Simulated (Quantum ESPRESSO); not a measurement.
# The (110) face of bcc K (4-atom slab): surface electronic structure, part 5 of 8

Aim: the bands that angle-resolved photoemission would see on the (110) face of bcc K (4-atom slab), and the vacuum level.

Quantum ESPRESSO 7.5; DFT, PBE, plane waves, ultrasoft GBRV pseudopotentials, scalar-relativistic.

So far. Step 2 (The crystal that the slab is cut from: self-consistent …): The run ends at a pressure of -0.44 GPa. Step 4 (Projected DOS and spectra): At the Fermi level the DOS is 0.79 states/eV a cell, and on the broadened curves K 4p holds 63 % of the total there.

**6. Self-consistent run**

The self-consistent run comes first.

File scf.in:

```
&control
  calculation = 'scf'
  prefix = 'pes'
  outdir = './tmp'
  pseudo_dir = './pp'
  tprnfor = .true.
/
&system
  ibrav = 0
  nat = 4
  ntyp = 1
  ecutwfc = 40.0
  ecutrho = 200.0
  occupations = 'smearing'
  nbnd = 34
  smearing = 'fd'
  degauss = 0.00367
/
&electrons
  conv_thr = 2.4e-08
  mixing_beta = 0.3
  electron_maxstep = 120
  mixing_mode = 'local-TF'
/
ATOMIC_SPECIES
K 39.0983 k_pbe_v1.4.uspp.F.UPF
CELL_PARAMETERS angstrom
 4.524982670 0.000000000 0.000000000
 -6.033308710 4.266194380 0.000000000
 0.000000000 0.000000000 24.083898970
ATOMIC_POSITIONS crystal
K 0.999999700 1.000000000 0.730110120
K 0.999999800 0.500000000 0.576703360
K 0.999999700 1.000000000 0.423296620
K 0.999999800 0.500000000 0.269889860
K_POINTS automatic
14 14 1 0 0 0
```

Command:

```bash
$ OMP_NUM_THREADS=1 mpirun -n 4 pw.x -nk 4 -in scf.in > scf.out
```

What it wrote:

```text
[banner, memory and clock lines left out]
Program PWSCF v.7.5 starts

          URL

     Message from routine setup:
     using ibrav=0 with symmetry is DISCOURAGED, use correct ibrav instead

     G-vector sticks info

     bravais-lattice index     =            0
     lattice parameter (alat)  =       8.5510  a.u.
     unit-cell volume          =    3137.4799 (a.u.)^3
     number of atoms/cell      =            4
     number of atomic types    =            1
     number of electrons       =        36.00
     number of Kohn-Sham states=           34
     kinetic-energy cutoff     =      40.0000  Ry
     charge density cutoff     =     200.0000  Ry
     scf convergence threshold =      2.4E-08
     mixing beta               =       0.3000
     number of iterations used =            8  local-TF  mixing
     Exchange-correlation=  SLA  PW   PBX  PBC
                           (   1   4   3   4   0   0   0)

     celldm(1)=   8.550978  celldm(2)=   0.000000  celldm(3)=   0.000000
     celldm(4)=   0.000000  celldm(5)=   0.000000  celldm(6)=   0.000000

     crystal axes: (cart. coord. in units of alat)
               a(1) = (   1.000000   0.000000   0.000000 )
               a(2) = (  -1.333333   0.942809   0.000000 )
               a(3) = (   0.000000   0.000000   5.322429 )

     reciprocal axes: (cart. coord. in units 2 pi/alat)
               b(1) = (  1.000000  1.414213 -0.000000 )
               b(2) = (  0.000000  1.060660  0.000000 )
               b(3) = (  0.000000 -0.000000  0.187884 )

     PseudoPot. # 1 for K  read from file:
     ./pp/k_pbe_v1.4.uspp.F.UPF
     Pseudo is Ultrasoft + core correction, Zval =  9.0
     Generated by new atomic code, or converted to UPF format
     Using radial grid of  841 points,  6 beta functions with:
                l(1) =   0
                l(2) =   0
                l(3) =   1
                l(4) =   1
                l(5) =   2
                l(6) =   2
     Q(r) pseudized with  6 coefficients,  rinner =    1.500   1.500   1.500
                                                       1.500   1.500

     atomic species   valence    mass     pseudopotential
     K                 9.00    39.09830     K ( 1.00)

      4 Sym. Ops., with inversion, found ( 2 have fractional translation)

   Cartesian axes

     site n.     atom                  positions (alat units)
         1        K      tau(   1) = (  -0.3333333   0.9428090   3.8859593  )
         2        K      tau(   2) = (   0.3333333   0.4714045   3.0694627  )
         3        K      tau(   3) = (  -0.3333333   0.9428090   2.2529662  )
         4        K      tau(   4) = (   0.3333333   0.4714045   1.4364696  )

     number of k points=   100  Fermi-Dirac smearing, width (Ry)=  0.0037

     Number of k-points >= 100: set verbosity='high' to print them.

     Dense  grid:   149973 G-vectors     FFT dimensions: (  40,  64, 216)

     Smooth grid:   107141 G-vectors     FFT dimensions: (  36,  60, 192)

     Initial potential from superposition of free atoms

     starting charge      33.9863, renormalised to      36.0000

     negative rho (up, down):  1.088E-04 0.000E+00
     Starting wfcs are   32 randomized atomic wfcs +    2 random wfcs

     per-process dynamical memory:   293.8 Mb

     Self-consistent Calculation

     iteration #  1     ecut=    40.00 Ry     beta= 0.30
     Davidson diagonalization with overlap
     ethr =  1.00E-02,  avg # of iterations = 10.2

     negative rho (up, down):  3.510E-03 0.000E+00

     total energy              =    -228.19933852 Ry
     estimated scf accuracy    <       0.90907642 Ry

     iteration #  2     ecut=    40.00 Ry     beta= 0.30
     Davidson diagonalization with overlap
     ethr =  2.53E-03,  avg # of iterations =  1.1

     negative rho (up, down):  2.357E-02 0.000E+00

     total energy              =    -227.80148510 Ry
     estimated scf accuracy    <       0.61544384 Ry

     iteration #  3     ecut=    40.00 Ry     beta= 0.30
     Davidson diagonalization with overlap
     ethr =  1.71E-03,  avg # of iterations =  2.1

     negative rho (up, down):  2.425E-02 0.000E+00

     total energy              =    -227.93883007 Ry
     estimated scf accuracy    <       0.05786782 Ry

     iteration #  4     ecut=    40.00 Ry     beta= 0.30
     Davidson diagonalization with overlap
     c_bands:  1 eigenvalues not converged
     ethr =  1.61E-04,  avg # of iterations = 13.3

     negative rho (up, down):  2.874E-02 0.000E+00

     total energy              =    -227.93427323 Ry
     estimated scf accuracy    <       0.04278395 Ry

     iteration #  5     ecut=    40.00 Ry     beta= 0.30
     Davidson diagonalization with overlap
     ethr =  1.19E-04,  avg # of iterations =  1.9

     negative rho (up, down):  2.710E-02 0.000E+00

     total energy              =    -227.93243666 Ry
     estimated scf accuracy    <       0.00887519 Ry

     iteration #  6     ecut=    40.00 Ry     beta= 0.30
     Davidson diagonalization with overlap
     c_bands:  2 eigenvalues not converged
     c_bands:  1 eigenvalues not converged
     c_bands:  1 eigenvalues not converged
     ethr =  2.47E-05,  avg # of iterations = 12.6

     negative rho (up, down):  1.413E-02 0.000E+00

     total energy              =    -227.93542985 Ry
     estimated scf accuracy    <       0.00367872 Ry

     iteration #  7     ecut=    40.00 Ry     beta= 0.30
     Davidson diagonalization with overlap
     c_bands:  1 eigenvalues not converged
     c_bands:  1 eigenvalues not converged
     c_bands:  1 eigenvalues not converged
     c_bands:  1 eigenvalues not converged
     c_bands:  1 eigenvalues not converged
     ethr =  1.02E-05,  avg # of iterations = 12.0

     negative rho (up, down):  1.120E-03 0.000E+00

     total energy              =    -227.93305559 Ry
     estimated scf accuracy    <       0.00312048 Ry

     iteration #  8     ecut=    40.00 Ry     beta= 0.30
     Davidson diagonalization with overlap
     c_bands:  1 eigenvalues not converged
     ethr =  8.67E-06,  avg # of iterations = 10.4

     total energy              =    -227.93361172 Ry
     estimated scf accuracy    <       0.00391879 Ry

     iteration #  9     ecut=    40.00 Ry     beta= 0.30
     Davidson diagonalization with overlap
     ethr =  8.67E-06,  avg # of iterations =  2.5

     total energy              =    -227.93361715 Ry
     estimated scf accuracy    <       0.00053530 Ry

     iteration # 10     ecut=    40.00 Ry     beta= 0.30
     Davidson diagonalization with overlap
     c_bands:  1 eigenvalues not converged
     c_bands:  1 eigenvalues not converged
     c_bands:  2 eigenvalues not converged
     c_bands:  2 eigenvalues not converged
     c_bands:  1 eigenvalues not converged
     c_bands:  2 eigenvalues not converged
     c_bands:  1 eigenvalues not converged
     c_bands:  1 eigenvalues not converged
     ethr =  1.49E-06,  avg # of iterations = 13.4

     total energy              =    -227.93383817 Ry
     estimated scf accuracy    <       0.00006674 Ry

     iteration # 11     ecut=    40.00 Ry     beta= 0.30
     Davidson diagonalization with overlap
     c_bands:  2 eigenvalues not converged
     ethr =  1.85E-07,  avg # of iterations =  7.2

     negative rho (up, down):  2.708E-08 0.000E+00

     total energy              =    -227.93386794 Ry
     estimated scf accuracy    <       0.00000746 Ry

     iteration # 12     ecut=    40.00 Ry     beta= 0.30
     Davidson diagonalization with overlap
     ethr =  2.07E-08,  avg # of iterations =  4.7

     total energy              =    -227.93387143 Ry
     estimated scf accuracy    <       0.00000439 Ry

     iteration # 13     ecut=    40.00 Ry     beta= 0.30
     Davidson diagonalization with overlap
     ethr =  1.22E-08,  avg # of iterations =  1.8

     negative rho (up, down):  1.173E-08 0.000E+00

     total energy              =    -227.93387053 Ry
     estimated scf accuracy    <       0.00000320 Ry

     iteration # 14     ecut=    40.00 Ry     beta= 0.30
     Davidson diagonalization with overlap
     ethr =  8.89E-09,  avg # of iterations =  2.0

     negative rho (up, down):  1.765E-08 0.000E+00

     total energy              =    -227.93387073 Ry
     estimated scf accuracy    <       0.00000008 Ry

     iteration # 15     ecut=    40.00 Ry     beta= 0.30
     Davidson diagonalization with overlap
     ethr =  2.27E-10,  avg # of iterations =  6.0

     negative rho (up, down):  1.462E-08 0.000E+00

     End of self-consistent calculation

     Number of k-points >= 100: set verbosity='high' to print the bands.

     the Fermi energy is     0.3210 ev

!    total energy              =    -227.93387091 Ry
     estimated scf accuracy    <       0.00000001 Ry
     smearing contrib. (-TS)   =      -0.00198261 Ry
     internal energy E=F+TS    =    -227.93188830 Ry

     The total energy is F=E-TS. E is the sum of the following terms:
     one-electron contribution =    -438.77888153 Ry
     hartree contribution      =     218.81404776 Ry
     xc contribution           =     -35.84450652 Ry
     ewald contribution        =      27.87745199 Ry

     convergence has been achieved in  15 iterations

     negative rho (up, down):  1.462E-08 0.000E+00

     Forces acting on atoms (cartesian axes, Ry/au):

     atom    1 type  1   force =     0.00000000    0.00000000    0.00015683
     atom    2 type  1   force =     0.00000000    0.00000000    0.00036002
     atom    3 type  1   force =     0.00000000    0.00000000   -0.00036002
     atom    4 type  1   force =     0.00000000    0.00000000   -0.00015683

     Total force =     0.000555     Total SCF correction =     0.000056
     SCF correction compared to forces is large: reduce conv_thr to get better values

     XML data file, charge density, pseudopotentials, collected wavefunctions

                                        0.00s GPU  (    2926 calls)
```

Elapsed: 5.2 min, on 4 MPI ranks of Intel Xeon 6975P-C (Granite Rapids), shared host; 21 min of CPU time.

This step gave:

```
free energy  : -3101.1983 eV
Fermi energy : 0.3210 eV
```

**7. Planar potential and vacuum level**

pp.x writes the bare plus Hartree potential and average.x takes its planar mean, whose flat part in the vacuum is the vacuum level.

File pp.in:

```
&inputpp
  prefix = 'pes'
  outdir = './tmp'
  filplot = 'v.dat'
  plot_num = 11
/
```

File average.in:

```
1
v.dat
1.0
400
3
3.779
```

Command:

```bash
$ OMP_NUM_THREADS=1 pp.x -in pp.in > pp.out
$ OMP_NUM_THREADS=1 average.x < average.in > average.out
```

What it wrote:

```text
[banner, memory and clock lines left out]
Program POST-PROC v.7.5 starts

          URL

     ./tmp/pes.save/

     IMPORTANT: XC functional enforced from input :
     Exchange-correlation= PBE
                           (   1   4   3   4   0   0   0)
     Any further DFT definition will be discarded
     Please, verify this is what you really want

     G-vector sticks info

     negative rho (up, down):  1.462E-08 0.000E+00

     Calling punch_plot, plot_num =  11
     Writing data to file  v.dat
     Message from routine chdens:
     namelist plot not found or invalid, exiting
```

It took 3.6 s on 1 MPI rank.

This step gave:

- work function, upper face: 2.396 eV
- work function, lower face: 2.396 eV

From the Fermi level. Table of planar mean, electrostatic potential by z:

| z (Å) | planar mean, electrostatic potential (eV) |
| --- | --- |
| 0 | 2.40 |
| 1 | 2.39 |
| 2 | 2.39 |
| 3 | 2.34 |
| 4 | 2.14 |
| 5 | 1.33 |
| 6 | -3.36 |
| 7 | -3.15 |
| 8 | 1.66 |
| 9 | 1.11 |
| 10 | -6.88 |
| 11 | -0.308 |
| 12 | 1.83 |
| 13 | 0.127 |
| 14 | -7.49 |
| 15 | 0.896 |
| 16 | 1.74 |
| 17 | -2.15 |
| 18 | -4.42 |
| 19 | 1.19 |
| 20 | 2.11 |
| 21 | 2.34 |
| 22 | 2.39 |
| 23 | 2.39 |
| 24 | 2.40 |

[end of part 5 of 8]

[Logs are printed without paths, hosts, clocks, repeated set-up lines and the standing remarks that a program may print on its own settings, such as how far it seeks lower states.]

[Hosts, paths, dates, database ids (printed as entryN), source tags and the programs' standing remarks are cut or masked in the printed files.]

[Maps of the electrostatic potential energy from the unnamed code leave out the sawtooth potential of an applied field or a dipole correction, so their vacuum need not be flat; work functions include it.]
